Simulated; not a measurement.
# F_N in AlN (P6_3mc), charge +2, part 2 of 2

Aim: the structure, spin and electronic states of F_N in AlN (P6_3mc) with charge +2. The model is a cell of 72 host atoms with 1 N taken out and 1 F put in.

Plane-wave PAW DFT, r2SCAN; relaxation and single points of a defect supercell at fixed charge in a uniform background.

So far: Set-up; Relaxation, r2SCAN.

## (2) Relaxation, r2SCAN (continued)

Level of this step: plane-wave PAW DFT, r2SCAN; relaxation of all atoms of a defect supercell at fixed charge in a uniform background; PAW set soft_1.

Relaxation path:

```csv
step,energy less that of the first step (eV),largest force component (eV/Å)
1,0.0000,5.4565
2,-3.2825,2.6155
3,-4.5327,0.6270
4,-4.5929,0.3581
5,-4.6034,0.1914
6,-4.6156,0.1848
7,-4.6331,0.1923
8,-4.6475,0.0928
9,-4.6492,0.0834
10,-4.6504,0.0215
11,-4.6506,0.0201
12,-4.6506,0.0073
```

The atoms that moved most (Å, from the sites as typed, ahead of the random displacement, the mean shift of all atoms taken out):

```csv
atom,dx,dy,dz,length
Al33,0.001,0.000,-0.565,0.565
Al58,0.148,0.087,0.083,0.190
Al26,-0.001,-0.171,0.083,0.190
Al34,-0.146,0.084,0.083,0.188
F35,-0.003,0.002,0.155,0.155
N39,-0.002,0.001,0.114,0.114
Al62,0.063,0.037,-0.035,0.081
Al30,-0.001,-0.073,-0.035,0.081
```

The largest force component ends at 0.0073 eV/Å, within the tolerance of 0.02 eV/Å. The energy fell by 4.65 eV, counted from the randomly displaced start.

Neighbours of F35 at the end:

```csv
atom,distance (Å)
Al34,2.026
Al26,2.033
Al58,2.034
Al33,2.620
N40,2.950
N32,2.955
N64,2.956
Al37,2.992
```

## (3) Levels and charges at this geometry

Defect states can disperse in a cell of this size, so the energy is taken again at a 2×2×2 shifted mesh, on the relaxed structure. This run also reports how far each state near the gap is spread.

The sampling is now a 2×2×2 shifted mesh.

Contents of qp2.point/input.yaml:

```yaml
crystal:
  checkpoint: "../qp2.relax.run"
  host: checkpoint
total_charge: 2
basis:
  ecutwfc: 500
  xc_grid: 2
hamiltonian:
  xc: r2scan
  pseudopotentials: { kind: paw, paw: { folder: soft_1 } }
kpoints:
  mp_grid: { grid: [2, 2, 2], shift: [0.5, 0.5, 0.5] }
scf:
  occupations: { method: fermi_dirac, width: 0.01 }
  max_iter: 80
output:
  forces: true
  eigenvalues: true
  charged_corrections:
    epsilon: [4.49, 4.49, 4.72]
    static_epsilon: [8.15, 8.15, 9.65]
    defect_position: [0.555556, 0.444444, 0.440398]
  eigenstates: { localisation: true }
  populations: true
  band_densities: [{ bands: [v1, v1] }, { bands: [c1, c1] }]
  write_density: true
  write_potential: true
  volumetric_format: npy
checkpoint:
  read: "../qp2.relax.run"
  write: "../qp2.point.run"
  compress: false
  write_wavefunctions: false
  write_every: 100000
```

The run is started by

```
$ dft run input.yaml --threads 4 --pin off --max-ram 7536MiB --backend cpu --events-out ev --progress --plain --runs-dir out
```

Numbers of over 12 decimals in the logs are rounded to 6 here.

The program printed:

```text
[...]
crystal.checkpoint: the structure is that of <dir>, a `relax` run, at its step 12: its result, under r2scan at a charge of 2 e; 72 atoms read, 0 with a starting moment; crystal.structure_sha256 for this input is
[...]
Crystal: 72 atoms, lattice volume = 748.907 Å³
Basis set: ecut = 500 eV, 18913 PW (Γ), exchange–correlation on 144×144×150 points (8 copies of the dense FFT grid, shifted against one another)
Bands: 216, of which v1, the nominal top of the filled ones, is band 144 counted from 1 (143 counted from 0)
Symmetry: 1 space group operations
[...]
k-points: 4 of 8 (time reversal used)
[...]
SCF iter   6: F=-33866.341894 eV  HF=-33866.341894 eV  |F-HF|=1.15e-8  |Δ(HF+E_count)|=   3.35e-7  Δρ=2.70e-6  dr2=3.74e-8  dr2_τ=3.68e-9  ethr=3.47e-11  ⟨swp⟩=9.2  Hψ=5531  notcnv=0
SCF 1 converged in 6 iterations: F = -33866.341894 eV  dr2 = 3.74e-8
[...]
SCF converged after 6 iterations
Free energy (F): -33866.341894 eV
[...]
Internal energy: -33866.341894 eV  (E = F + TS)
E sigma→0 (E₀):  -33866.341894 eV
Fermi energy:    9.190165 eV
[...]
--- Forces (eV/Å), atoms counted from 1 ---
  atom   1  Al     0.01906964    -0.01632959    -0.01594236
  atom   2  Al    -0.01944604     0.00911598    -0.02187512
  atom   3  N      0.02546655    -0.00616525     0.01377116
  [... 7 atoms left out ...]
  atom  11  N      0.03883617    -0.00425623     0.03027176
  [... 14 atoms left out ...]
  atom  26  Al    -0.01003505     0.00101936    -0.01048400
  [... 5 atoms left out ...]
  atom  32  N     -0.03117691     0.01954526     0.02336053
  atom  33  Al     0.03289928    -0.01891328    -0.01431901
  atom  34  Al    -0.02801739     0.01599533    -0.03174264
  atom  35  F      0.00632635    -0.00332555     0.01521816
  [... 4 atoms left out ...]
  atom  40  N     -0.03087520     0.01570369     0.01926168
  [... 17 atoms left out ...]
  atom  58  Al    -0.00637570     0.00750407    -0.00915832
  [... 5 atoms left out ...]
  atom  64  N     -0.03315632     0.01817031     0.02213807
  [... 8 atoms left out ...]
  max |Σ_I F_I| component: 2.23e-2 eV/Å
[...]
F Makov-Payne    = n/a  (the rows are of the electrons' constant alone; dft place-levels tells what screens the charge)
[...]
--- Band table (eV) ---
[...]
[... further k-points left out ...]
--- Löwdin populations: 72 sites ---
  site symbol       q [e]
     0     Al      1.8397
     1     Al      1.8440
     2      N      6.0567
  [... 7 atoms left out ...]
    10      N      6.0565
  [... 14 atoms left out ...]
    25     Al      1.7764
  [... 5 atoms left out ...]
    31      N      6.0536
    32     Al      1.8162
    33     Al      1.7763
    34      F      7.4295
  [... 4 atoms left out ...]
    39      N      6.0537
  [... 17 atoms left out ...]
    57     Al      1.7764
  [... 5 atoms left out ...]
    63      N      6.0536
  [... 8 atoms left out ...]
  spilling = 0.008234 (of n_electrons = 288.000000)
--- Band densities, each state counted as filled ---
  window                                       electrons  max residual (eV)  cut levels
  bands: [v1, v1]                               2.000000             2.1e-9           0
  bands: [c1, c1]                               2.000000             1.1e-4           0
```

Wall time 75 s (4 threads of Arm Neoverse V1, shared host); peak memory 3.9 GiB; 5 min of CPU time.

The column dr2 measures how far the density is from self-consistency, as an energy; F and HF (Harris–Foulkes) agree once it is small.

Under r2SCAN at a 2×2×2 shifted mesh the largest force component on this structure is 0.05 eV/Å.

States next to the filling edge at the first k-point, on the run's own zero (eigenstates.tsv). The participation number counts the atoms that a state is spread over, of 72; bands count from 0.

```csv
spin,band,energy (eV),occupation,participation,largest share on,share
both,138,6.342,2.00,37.1,N7,0.05
both,139,6.350,2.00,36.3,N63,0.05
both,140,6.467,2.00,43.3,N7,0.04
both,141,6.550,2.00,36.3,N23,0.06
both,142,6.619,2.00,36.1,N23,0.05
both,143,6.708,2.00,38.1,N51,0.05
both,144,11.927,0.00,15.5,F35,0.19
both,145,12.728,0.00,46.7,Al18,0.05
both,146,12.861,0.00,59.7,Al34,0.04
both,147,12.956,0.00,61.2,Al33,0.04
both,148,13.086,0.00,57.9,Al26,0.04
```

Under r2SCAN at the first k-point of a 2×2×2 shifted mesh, the highest filled state is spread over 38 of 72 atoms, and the lowest empty one, 5.22 eV above it, is spread over 16 of 72 atoms.

Löwdin populations of the atoms near the centre, and their excess over far atoms of the same element, which can also hold differences between inequivalent host sites (the log counts sites from 0):

```csv
atom,distance from the centre (Å),electrons,excess
F35,0.15,7.429,-
Al34,2.07,1.776,-0.071
Al26,2.08,1.776,-0.070
Al58,2.08,1.776,-0.070
Al33,2.47,1.816,-0.031
N40,3.08,6.054,-0.003
N32,3.08,6.054,-0.003
N64,3.08,6.054,-0.003
```

Smooth density of the highest filled band in the ac plane at fractional y = 0.444, through the centre, with atoms of Al and N and F within 0.45 Å of it.

Values in units of 1e-2 Å⁻³, 13 rows by 16 columns, each cell a mean:
```
0.1 0.1 0.6 3.3 1.5 0.2 0.0 0.1 0.7 0.8 0.2 0.0 0.1 1.0 3.4 0.7
0.0 0.0 0.5 2.4 1.2 0.1 0.0 0.1 0.3 0.3 0.1 0.0 0.1 0.9 2.5 0.6
0.1 0.1 0.1 0.2 0.2 0.0 0.0 0.0 0.0 0.0 0.0 0.0 0.0 0.1 0.2 0.1
0.2 0.3 0.1 0.0 0.0 0.0 0.1 0.1 0.0 0.0 0.0 0.1 0.1 0.0 0.0 0.1
0.1 0.2 0.1 0.0 0.0 0.0 0.1 0.0 0.0 0.0 0.0 0.1 0.1 0.0 0.0 0.0
0.1 0.1 0.0 0.1 0.1 0.0 0.0 0.0 0.0 0.0 0.0 0.0 0.0 0.1 0.2 0.1
0.0 0.0 0.3 2.1 1.1 0.1 0.0 0.0 0.1 0.1 0.0 0.0 0.1 0.8 2.3 0.4
0.0 0.0 0.3 2.4 1.2 0.1 0.0 0.0 0.1 0.1 0.0 0.0 0.1 0.8 2.6 0.3
0.0 0.0 0.1 0.7 0.5 0.1 0.0 0.0 0.0 0.0 0.0 0.0 0.0 0.4 0.7 0.2
0.2 0.2 0.1 0.0 0.0 0.0 0.1 0.1 0.0 0.0 0.1 0.1 0.1 0.0 0.0 0.1
0.1 0.2 0.1 0.0 0.0 0.0 0.1 0.0 0.0 0.0 0.0 0.1 0.1 0.0 0.0 0.0
0.2 0.2 0.1 0.0 0.0 0.0 0.0 0.0 0.0 0.0 0.0 0.1 0.0 0.0 0.0 0.0
0.0 0.0 0.3 0.9 0.6 0.1 0.0 0.1 0.3 0.3 0.1 0.0 0.1 0.5 1.0 0.3
```
Columns run along a (9.3 Å), rows up along c (10.0 Å). Atoms in or near the plane, at fractional coordinates: Al at (0.22, 0.25), N at (0.22, 0.44), Al at (0.22, 0.75), N at (0.22, 0.94), Al at (0.56, 0.19), F at (0.56, 0.46), Al at (0.56, 0.76), N at (0.56, 0.95), Al at (0.89, 0.25), N at (0.89, 0.44), Al at (0.89, 0.75), N at (0.89, 0.94).

Smooth density of the lowest empty band in the ac plane at fractional y = 0.444, through the centre, with atoms of Al and N and F within 0.45 Å of it.

Values in units of 1e-2 Å⁻³, 13 rows by 16 columns, each cell a mean:
```
0.0 0.0 0.1 0.6 0.6 0.0 0.0 0.0 0.1 0.1 0.0 0.0 0.0 0.5 0.7 0.1
0.0 0.0 0.1 0.3 0.2 0.0 0.0 0.0 0.0 0.0 0.0 0.0 0.0 0.1 0.3 0.1
0.0 0.0 0.0 0.0 0.1 0.1 0.0 0.0 0.0 0.0 0.0 0.0 0.1 0.1 0.0 0.0
0.0 0.0 0.0 0.0 0.0 0.0 0.1 0.1 0.0 0.0 0.1 0.1 0.0 0.0 0.0 0.0
0.0 0.0 0.0 0.0 0.0 0.0 0.1 0.3 0.7 0.8 0.4 0.2 0.0 0.0 0.0 0.0
0.4 0.4 0.1 0.0 0.0 0.5 2.0 2.4 1.4 1.3 2.4 2.3 0.7 0.1 0.0 0.1
1.0 1.0 0.7 1.0 1.6 0.9 3.9 2.4 7.3 9.3 2.0 4.3 1.3 1.3 1.2 0.8
0.9 0.9 1.0 1.8 2.9 0.7 2.9 1.9 5.9 7.5 1.6 3.1 0.8 2.5 2.2 1.1
0.4 0.4 0.2 0.1 0.1 0.4 1.6 3.1 3.9 4.0 3.3 1.9 0.5 0.1 0.1 0.2
0.1 0.1 0.0 0.0 0.0 0.1 0.3 1.6 3.9 4.1 1.9 0.4 0.1 0.0 0.0 0.0
0.0 0.0 0.0 0.0 0.0 0.0 0.1 0.1 0.1 0.2 0.1 0.1 0.0 0.0 0.0 0.0
0.0 0.0 0.0 0.1 0.1 0.1 0.0 0.0 0.1 0.1 0.1 0.0 0.1 0.1 0.1 0.0
0.0 0.1 0.1 0.1 0.1 0.0 0.0 0.0 0.0 0.0 0.0 0.0 0.0 0.0 0.1 0.1
```
Columns run along a (9.3 Å), rows up along c (10.0 Å). Atoms in or near the plane, at fractional coordinates: Al at (0.22, 0.25), N at (0.22, 0.44), Al at (0.22, 0.75), N at (0.22, 0.94), Al at (0.56, 0.19), F at (0.56, 0.46), Al at (0.56, 0.76), N at (0.56, 0.95), Al at (0.89, 0.25), N at (0.89, 0.44), Al at (0.89, 0.75), N at (0.89, 0.94).

Valence density in the ac plane at fractional y = 0.444, through the centre, with atoms of Al and N and F within 0.45 Å of it. It is the smooth field of the valence electrons, not physical close to the nuclei.

Values in units of 1e0 e/Å³, 13 rows by 16 columns, each cell a mean:
```
0.3 0.2 1.2 3.1 2.2 0.5 0.2 0.7 2.7 2.9 0.8 0.2 0.4 1.9 3.2 1.5
0.2 0.1 0.6 1.6 1.0 0.2 0.1 0.3 0.9 1.0 0.3 0.1 0.2 0.9 1.7 0.7
0.2 0.2 0.2 0.2 0.2 0.2 0.2 0.2 0.1 0.1 0.2 0.2 0.2 0.2 0.2 0.2
0.4 0.4 0.3 0.1 0.1 0.4 0.5 0.3 0.1 0.1 0.3 0.5 0.4 0.2 0.1 0.2
0.3 0.3 0.2 0.1 0.1 0.3 0.4 0.2 0.1 0.1 0.2 0.3 0.3 0.2 0.1 0.2
0.1 0.1 0.2 0.2 0.2 0.1 0.1 0.1 0.2 0.2 0.1 0.1 0.1 0.2 0.2 0.2
0.2 0.2 0.8 2.0 1.5 0.4 0.1 0.5 4.4 5.2 0.6 0.1 0.3 1.3 2.1 0.9
0.2 0.2 1.0 2.8 2.0 0.4 0.1 0.4 3.5 4.2 0.5 0.1 0.3 1.7 2.9 1.2
0.1 0.1 0.3 0.6 0.4 0.2 0.1 0.1 0.2 0.2 0.1 0.1 0.1 0.4 0.6 0.3
0.3 0.3 0.2 0.1 0.1 0.2 0.3 0.2 0.1 0.1 0.2 0.3 0.3 0.1 0.1 0.2
0.4 0.5 0.3 0.1 0.2 0.4 0.5 0.4 0.1 0.1 0.3 0.5 0.4 0.2 0.1 0.2
0.2 0.2 0.1 0.1 0.1 0.2 0.2 0.2 0.2 0.2 0.2 0.2 0.2 0.1 0.1 0.1
0.2 0.2 0.4 0.7 0.5 0.2 0.1 0.3 0.9 1.0 0.4 0.1 0.2 0.5 0.7 0.4
```
Columns run along a (9.3 Å), rows up along c (10.0 Å). Atoms in or near the plane, at fractional coordinates: Al at (0.22, 0.25), N at (0.22, 0.44), Al at (0.22, 0.75), N at (0.22, 0.94), Al at (0.56, 0.19), F at (0.56, 0.46), Al at (0.56, 0.76), N at (0.56, 0.95), Al at (0.89, 0.25), N at (0.89, 0.44), Al at (0.89, 0.75), N at (0.89, 0.94).

From the caveats of place-levels on the r2SCAN run of this state at a 2×2×2 shifted mesh, each cut to its opening words:

- charge +2: it parts from the run at its places by a charge that spreads by about 1.7 Å along one vector (1.4 Å or more is wide), by its potential at epsilon [4.49, 4.49, [...]
- charge +2: its alignment with the host at atomic sites is doubtful: the mean over the far sites moves by -0.0659 eV from their farther parts to their nearer, more than [...]

## (4) What came out

| Property | Result |
| --- | --- |
| charge | +2 |
| total moment | none, the run has no spin polarisation |
| energy gained in the first finished relaxation of this state as set up | 4.65 eV, from the randomly displaced start |
| largest displacement from the ideal sites | 0.57 Å |
| neighbours of F35 | Al 2.03, Al 2.03, Al 2.03, Al 2.62, N 2.95, N 2.96, N 2.96, Al 2.99 Å |
| move of F35 off its site | 0.16 Å |
| highest filled state at the first k-point | spread over 38 of 72 atoms |
| lowest empty state at the first k-point | 5.22 eV above it, spread over 16 of 72 atoms |

In words: At charge +2 the cell relaxes by 4.65 eV from its start (a figure that depends in part on that start) in its first finished relaxation; after the last one (r2SCAN) atoms stand up to 0.57 Å from the ideal sites; at the first k-point the highest filled state is spread over 38 of 72 atoms and the lowest empty one lies 5.22 eV above it. place-levels (r2SCAN) holds charge +2 at 0 μB, and puts (+2/+1) at 3.17 eV (no change of the lowest state) above the valence top, with a gap of 4.88 eV. The energy fell by 4.651 eV from the randomly displaced start; against the sites as typed, Al33 ends farthest off, by 0.57 Å, once the mean shift is taken out. Against a neutral run at the same places, place-levels reads the difference in charge as wide (1.70 Å where it is widest against the cell, wide from 1.40 Å); the carrier so read can be that of either run. Limits: r2SCAN makes the gap too small and tends to spread out bound carriers.

[Logs are printed without paths, hosts, clocks, repeated set-up lines and the standing remarks that a program may print on its own settings, such as how far it seeks lower states.]

[Hosts, paths, dates, database ids (printed as entryN), source tags and the programs' standing remarks are cut or masked in the printed files.]

[A defect's name tells the site on which it was built; relaxed atoms can leave that site.]

[For some hosts the program warned that the k-mesh of the response run may be too coarse for force constants and the static dielectric constant; such warnings are not shown here.]
